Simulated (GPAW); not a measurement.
## BN: plasmons and their dispersion

What would EELS show for BN at finite q? The cell comes from an older database entry, whose edges can differ from later determinations, mostly by under a per cent.

Program: GPAW 26.7.0. Level of theory: DFT, PBE, plane-wave PAW (GPAW data sets), scalar-relativistic, RPA, finite momentum transfer. Results are calculated unless marked as measured.

This is a report of a sequence of runs, with most program output left out.

The database entry behind the starting cell differs from later determinations by our own check (about 0.3 % short, minor phase), so it need not match the best structure at ambient conditions.

## (1) Starting point

Symmetry: P6_3/mmc, No. 194, hexagonal system. Conventional cell: a = 2.498 Å, b = 2.498 Å, c = 6.636 Å, α = 90.00°, β = 90.00°, γ = 120.00°. Nearest to N lie 3 B at 1.44 Å. B has 3 N at 1.44 Å nearest. Farther neighbours and most contacts between anions are not listed.

## (2) Ground state

The self-consistent density comes first; it also tells whether there is a gap, which decides the occupations and the need for a Drude term.

This step: DFT, PBE, plane-wave PAW (GPAW data sets), scalar-relativistic, ground state (GPAW 26.7.0).

The input, gs.py:

```python
from ase import Atoms
from ase.dft.bandgap import bandgap
from gpaw import GPAW, PW, FermiDirac

atoms = Atoms(['N', 'N', 'B', 'B'],
              cell=[[2.498240000000, 0.000000000000, 0.000000000000],
                    [-1.249120000000, 2.163539304800, 0.000000000000],
                    [0.000000000000, 0.000000000000, 6.635700000000]],
              scaled_positions=[[0.666666666700, 0.333333333300, 0.250000000000],
                                [0.333333333300, 0.666666666700, 0.750000000000],
                                [0.666666666700, 0.333333333300, 0.750000000000],
                                [0.333333333300, 0.666666666700, 0.250000000000]],
              pbc=[True, True, True])
atoms.calc = GPAW(mode=PW(500), xc='PBE', kpts={'size': (12, 12, 4), 'gamma': True},
                  occupations=FermiDirac(0.05), maxiter=150, txt='gs.txt')
print('energy (eV)', atoms.get_potential_energy())
print('Fermi level (eV)', atoms.calc.get_fermi_level())
print('valence electrons', atoms.calc.get_number_of_electrons())
print('gap (eV)', bandgap(atoms.calc, output=None)[0])
print('direct gap (eV)', bandgap(atoms.calc, direct=True, output=None)[0])
atoms.calc.write('gs.gpw')
```

On the command line:

```sh
$ OMP_NUM_THREADS=1 python gs.py
```

Elapsed: 16 s, on 1 thread of Arm Neoverse V1, shared host; peak memory 0.15 GiB.

This step gave:

```
energy                 : -33.99 eV
Fermi energy           : 5.127 eV
gap on the k-mesh      : 4.258 eV
direct gap on the mesh : 4.631 eV
electrons              : 16
```

There is a gap, 4.26 eV on this mesh (points off the mesh can give less).

## (3) Bands for the response

The response needs many more empty bands than the density does.

This step: DFT, PBE, plane-wave PAW (GPAW data sets), scalar-relativistic, bands at fixed density (GPAW 26.7.0).

The input, nscf.py:

```python
from ase.dft.bandgap import bandgap
from gpaw import GPAW, FermiDirac

calc = GPAW('gs.gpw').fixed_density(kpts={'size': (18, 18, 6), 'gamma': True}, nbands=46, convergence={'bands': 40},
                                    occupations=FermiDirac(0.001), txt='nscf.txt')
print('gap (eV)', bandgap(calc, output=None)[0])
print('direct gap (eV)', bandgap(calc, direct=True, output=None)[0])
print('top band over the Fermi level (eV)', min(calc.get_eigenvalues(kpt=k)[39] for k in range(len(calc.get_ibz_k_points()))) - calc.get_fermi_level())
calc.write('full.gpw', mode='all')
```

On the command line:

```sh
$ OMP_NUM_THREADS=1 python nscf.py
```

Elapsed: 3.2 min, on 1 thread; peak memory 0.32 GiB.

This step gave:

```
gap on the k-mesh : 4.221 eV
```

## (4) Loss at finite momentum

At finite momentum transfer the loss function −Im 1/ε shows plasmons and single-particle transitions.

This step: DFT, PBE, plane-wave PAW (GPAW data sets), scalar-relativistic, RPA, finite momentum transfer (GPAW 26.7.0).

The input, eels.py:

```python
import numpy as np
from gpaw.response.df import DielectricFunction

df = DielectricFunction('full.gpw', frequencies={'type': 'nonlinear', 'domega0': 0.03, 'omega2': 8},
                        ecut=60,
                        eta=0.2,
                        nbands=40,
                        txt='df.txt')
for i, q_c in enumerate([[0.0555555556, 0.0000000000, 0.0000000000], [0.1111111111, 0.0000000000, 0.0000000000], [0.1666666667, 0.0000000000, 0.0000000000], [0.2222222222, 0.0000000000, 0.0000000000], [0.3333333333, 0.0000000000, 0.0000000000], [0.3888888889, 0.0000000000, 0.0000000000]]):
    df.get_eels_spectrum(xc='RPA', q_c=np.array(q_c), filename=f'eels_{i}.csv')
```

On the command line:

```sh
$ OMP_NUM_THREADS=1 python eels.py
```

It took 3.9 min on 1 thread; peak memory 0.26 GiB.

Read-outs, printed or worked out from the files:

- centre of weight of the strongest loss peak in the window: 27.01 eV

The loss function −Im 1/ε(q,E) has structure finer than the step of the table below, so its rows give means over 1 eV, whole bins alone (the curve runs from 0 to 36 eV). Peaks (eV: height): q = 0.16 Å⁻¹ 7.8: 0.519, 27.1: 2.63; q = 0.32 Å⁻¹ 8.5: 0.558, 27.6: 2.39; q = 0.48 Å⁻¹ 8.8: 0.581, 28.5: 2.17; q = 0.65 Å⁻¹ 9.2: 0.616, 28.2: 2.01; q = 0.97 Å⁻¹ 10.2: 0.524, 27.8: 1.56.

The momentum lies along (0.87, 0.50, 0.00). The loss function −Im 1/ε(q,E) by energy loss; means over each step:

| energy loss (eV) | q = 0.16 Å⁻¹ | q = 0.32 Å⁻¹ | q = 0.48 Å⁻¹ | q = 0.65 Å⁻¹ | q = 0.97 Å⁻¹ | q = 1.13 Å⁻¹ |
| --- | --- | --- | --- | --- | --- | --- |
| 1 | 0.00133 | 0.00125 | 0.00115 | 0.00105 | 8.7e-4 | 7.9e-4 |
| 2 | 0.00292 | 0.00273 | 0.00250 | 0.00228 | 0.00188 | 0.00170 |
| 3 | 0.00531 | 0.00489 | 0.00442 | 0.00399 | 0.00325 | 0.00293 |
| 4 | 0.0111 | 0.00966 | 0.00831 | 0.00726 | 0.00571 | 0.00509 |
| 5 | 0.0482 | 0.0421 | 0.0340 | 0.0259 | 0.0158 | 0.0130 |
| 6 | 0.114 | 0.0961 | 0.0935 | 0.0881 | 0.0681 | 0.0586 |
| 7 | 0.294 | 0.238 | 0.163 | 0.153 | 0.154 | 0.146 |
| 8 | 0.502 | 0.486 | 0.394 | 0.235 | 0.185 | 0.185 |
| 9 | 0.346 | 0.410 | 0.513 | 0.526 | 0.209 | 0.180 |
| 10 | 0.151 | 0.179 | 0.237 | 0.350 | 0.425 | 0.267 |
| 11 | 0.0866 | 0.0920 | 0.108 | 0.148 | 0.299 | 0.361 |
| 12 | 0.0622 | 0.0696 | 0.0727 | 0.0821 | 0.168 | 0.188 |
| 13 | 0.0693 | 0.0749 | 0.0841 | 0.0902 | 0.0994 | 0.142 |
| 14 | 0.118 | 0.112 | 0.113 | 0.112 | 0.118 | 0.118 |
| 15 | 0.196 | 0.178 | 0.152 | 0.143 | 0.134 | 0.135 |
| 16 | 0.279 | 0.258 | 0.228 | 0.195 | 0.163 | 0.151 |
| 17 | 0.330 | 0.319 | 0.302 | 0.265 | 0.194 | 0.174 |
| 18 | 0.408 | 0.384 | 0.349 | 0.314 | 0.232 | 0.205 |
| 19 | 0.489 | 0.458 | 0.399 | 0.341 | 0.285 | 0.259 |
| 20 | 0.588 | 0.530 | 0.472 | 0.417 | 0.302 | 0.286 |
| 21 | 0.718 | 0.685 | 0.601 | 0.501 | 0.355 | 0.312 |
| 22 | 0.877 | 0.813 | 0.773 | 0.696 | 0.471 | 0.383 |
| 23 | 1.16 | 1.13 | 1.01 | 0.880 | 0.592 | 0.442 |
| 24 | 1.50 | 1.40 | 1.29 | 1.12 | 0.696 | 0.537 |
| 25 | 1.84 | 1.71 | 1.50 | 1.27 | 0.875 | 0.680 |
| 26 | 2.12 | 2.00 | 1.83 | 1.63 | 1.13 | 0.924 |
| 27 | 2.51 | 2.27 | 2.03 | 1.81 | 1.44 | 1.28 |
| 28 | 2.40 | 2.33 | 2.14 | 1.95 | 1.51 | 1.26 |
| 29 | 1.97 | 1.96 | 1.90 | 1.73 | 1.28 | 1.08 |
| 30 | 1.27 | 1.32 | 1.35 | 1.32 | 1.16 | 1.07 |
| 31 | 0.911 | 0.995 | 1.06 | 1.09 | 1.03 | 0.972 |
| 32 | 0.633 | 0.725 | 0.867 | 1.00 | 1.10 | 0.974 |
| 33 | 0.555 | 0.644 | 0.789 | 0.938 | 1.14 | 1.08 |
| 34 | 0.624 | 0.687 | 0.768 | 0.899 | 1.14 | 1.14 |
| 35 | 0.774 | 0.797 | 0.873 | 0.940 | 1.10 | 1.14 |

## (5) Loss with ALDA

The adiabatic LDA kernel adds short-range exchange and correlation to the response; in crystals it binds no excitons.

This step: DFT, PBE, plane-wave PAW (GPAW data sets), scalar-relativistic, linear-response TDDFT with the ALDA kernel, finite momentum transfer (GPAW 26.7.0).

eels.py, as its differences from that of step 4:

```diff
@@ -9,2 +9,2 @@
 for i, q_c in enumerate([[0.0555555556, 0.0000000000, 0.0000000000], [0.1111111111, 0.0000000000, 0.0000000000], [0.1666666667, 0.0000000000, 0.0000000000], [0.2222222222, 0.0000000000, 0.0000000000], [0.3333333333, 0.0000000000, 0.0000000000], [0.3888888889, 0.0000000000, 0.0000000000]]):
-    df.get_eels_spectrum(xc='RPA', q_c=np.array(q_c), filename=f'eels_{i}.csv')
+    df.get_eels_spectrum(xc='ALDA', q_c=np.array(q_c), filename=f'eels_{i}.csv')
```

On the command line:

```sh
$ OMP_NUM_THREADS=1 python eels.py
```

Wall time 4.1 min (1 thread); peak memory 0.36 GiB.

This step gave:

* centre of weight of the strongest loss peak in the window: 26.96 eV

The loss function −Im 1/ε(q,E) has structure finer than the step of the table below, so its rows give means over 2 eV, whole bins alone (the curve runs from 0 to 36 eV). Peaks (eV: height): q = 0.16 Å⁻¹ 7.8: 0.530, 27.1: 2.65; q = 0.32 Å⁻¹ 8.2: 0.575, 27.6: 2.40; q = 0.48 Å⁻¹ 8.7: 0.603, 27.6: 2.16; q = 0.65 Å⁻¹ 9.1: 0.654, 28.2: 2.01; q = 0.97 Å⁻¹ 10.2: 0.575, 27.3: 1.66.

The momentum lies along (0.87, 0.50, 0.00). The loss function −Im 1/ε(q,E) by energy loss; means over each step:

| energy loss (eV) | q = 0.16 Å⁻¹ | q = 0.32 Å⁻¹ | q = 0.48 Å⁻¹ | q = 0.65 Å⁻¹ | q = 0.97 Å⁻¹ | q = 1.13 Å⁻¹ |
| --- | --- | --- | --- | --- | --- | --- |
| 2 | 0.00304 | 0.00288 | 0.00268 | 0.00249 | 0.00217 | 0.00201 |
| 4 | 0.0159 | 0.0132 | 0.0107 | 0.00915 | 0.00744 | 0.00677 |
| 6 | 0.133 | 0.111 | 0.0996 | 0.0991 | 0.0893 | 0.0800 |
| 8 | 0.452 | 0.454 | 0.412 | 0.311 | 0.213 | 0.215 |
| 10 | 0.163 | 0.194 | 0.257 | 0.359 | 0.396 | 0.331 |
| 12 | 0.0642 | 0.0708 | 0.0805 | 0.0922 | 0.164 | 0.204 |
| 14 | 0.124 | 0.119 | 0.118 | 0.123 | 0.129 | 0.136 |
| 16 | 0.266 | 0.257 | 0.237 | 0.209 | 0.179 | 0.171 |
| 18 | 0.402 | 0.385 | 0.353 | 0.322 | 0.260 | 0.237 |
| 20 | 0.590 | 0.556 | 0.498 | 0.433 | 0.340 | 0.326 |
| 22 | 0.898 | 0.858 | 0.809 | 0.730 | 0.529 | 0.434 |
| 24 | 1.52 | 1.45 | 1.32 | 1.16 | 0.796 | 0.638 |
| 26 | 2.23 | 2.07 | 1.85 | 1.66 | 1.27 | 1.10 |
| 28 | 2.40 | 2.28 | 2.11 | 1.91 | 1.52 | 1.28 |
| 30 | 1.33 | 1.38 | 1.40 | 1.37 | 1.20 | 1.11 |
| 32 | 0.685 | 0.775 | 0.913 | 1.03 | 1.16 | 1.07 |
| 34 | 0.665 | 0.720 | 0.812 | 0.926 | 1.16 | 1.18 |

The centre of weight of the strongest loss peak stays at 27.0 eV, at about the same cost with the bands' step included (this step alone took 4.1 min, against 3.9 min).

## (6) Results

| Property | Result |
| --- | --- |
| centre of weight of the strongest loss peak in the window (loss at finite momentum, q = 0.16 per Å) | 27.0 eV |
| centre of weight of the strongest loss peak in the window (loss with ALDA, q = 0.16 per Å) | 27.0 eV |

What this shows: The centre of weight of the loss peak changes by under 1 % in “loss with ALDA”. At q = 0.16 Å⁻¹ the loss function has distinct maxima near 7.8 eV, 25.6 eV and 27.1 eV. Loss at finite momentum: the centre of weight of the main loss peak, taken over the points above half height, moves from 27.0 eV at q = 0.16 Å⁻¹ to 27.6 eV at 0.65 Å⁻¹. Loss with ALDA: the centre of weight of the main loss peak, taken over the points above half height, moves from 27.0 eV at q = 0.16 Å⁻¹ to 27.5 eV at 0.65 Å⁻¹. Heights and fine structure depend on the k-mesh and the broadening typed. The window ends at 36 eV, and stronger loss can lie above it. Excitons are missing, and the PBE gap sets the onset of loss too low as a rule.

[Machine, clock and banner lines and Python warnings are left out of the logs.]

[Logs are printed without paths, hosts, clocks, repeated set-up lines and the standing remarks that a program may print on its own settings, such as how far it seeks lower states.]

[Hosts, paths, dates, database ids (printed as entryN), source tags and the programs' standing remarks are cut or masked in the printed files.]
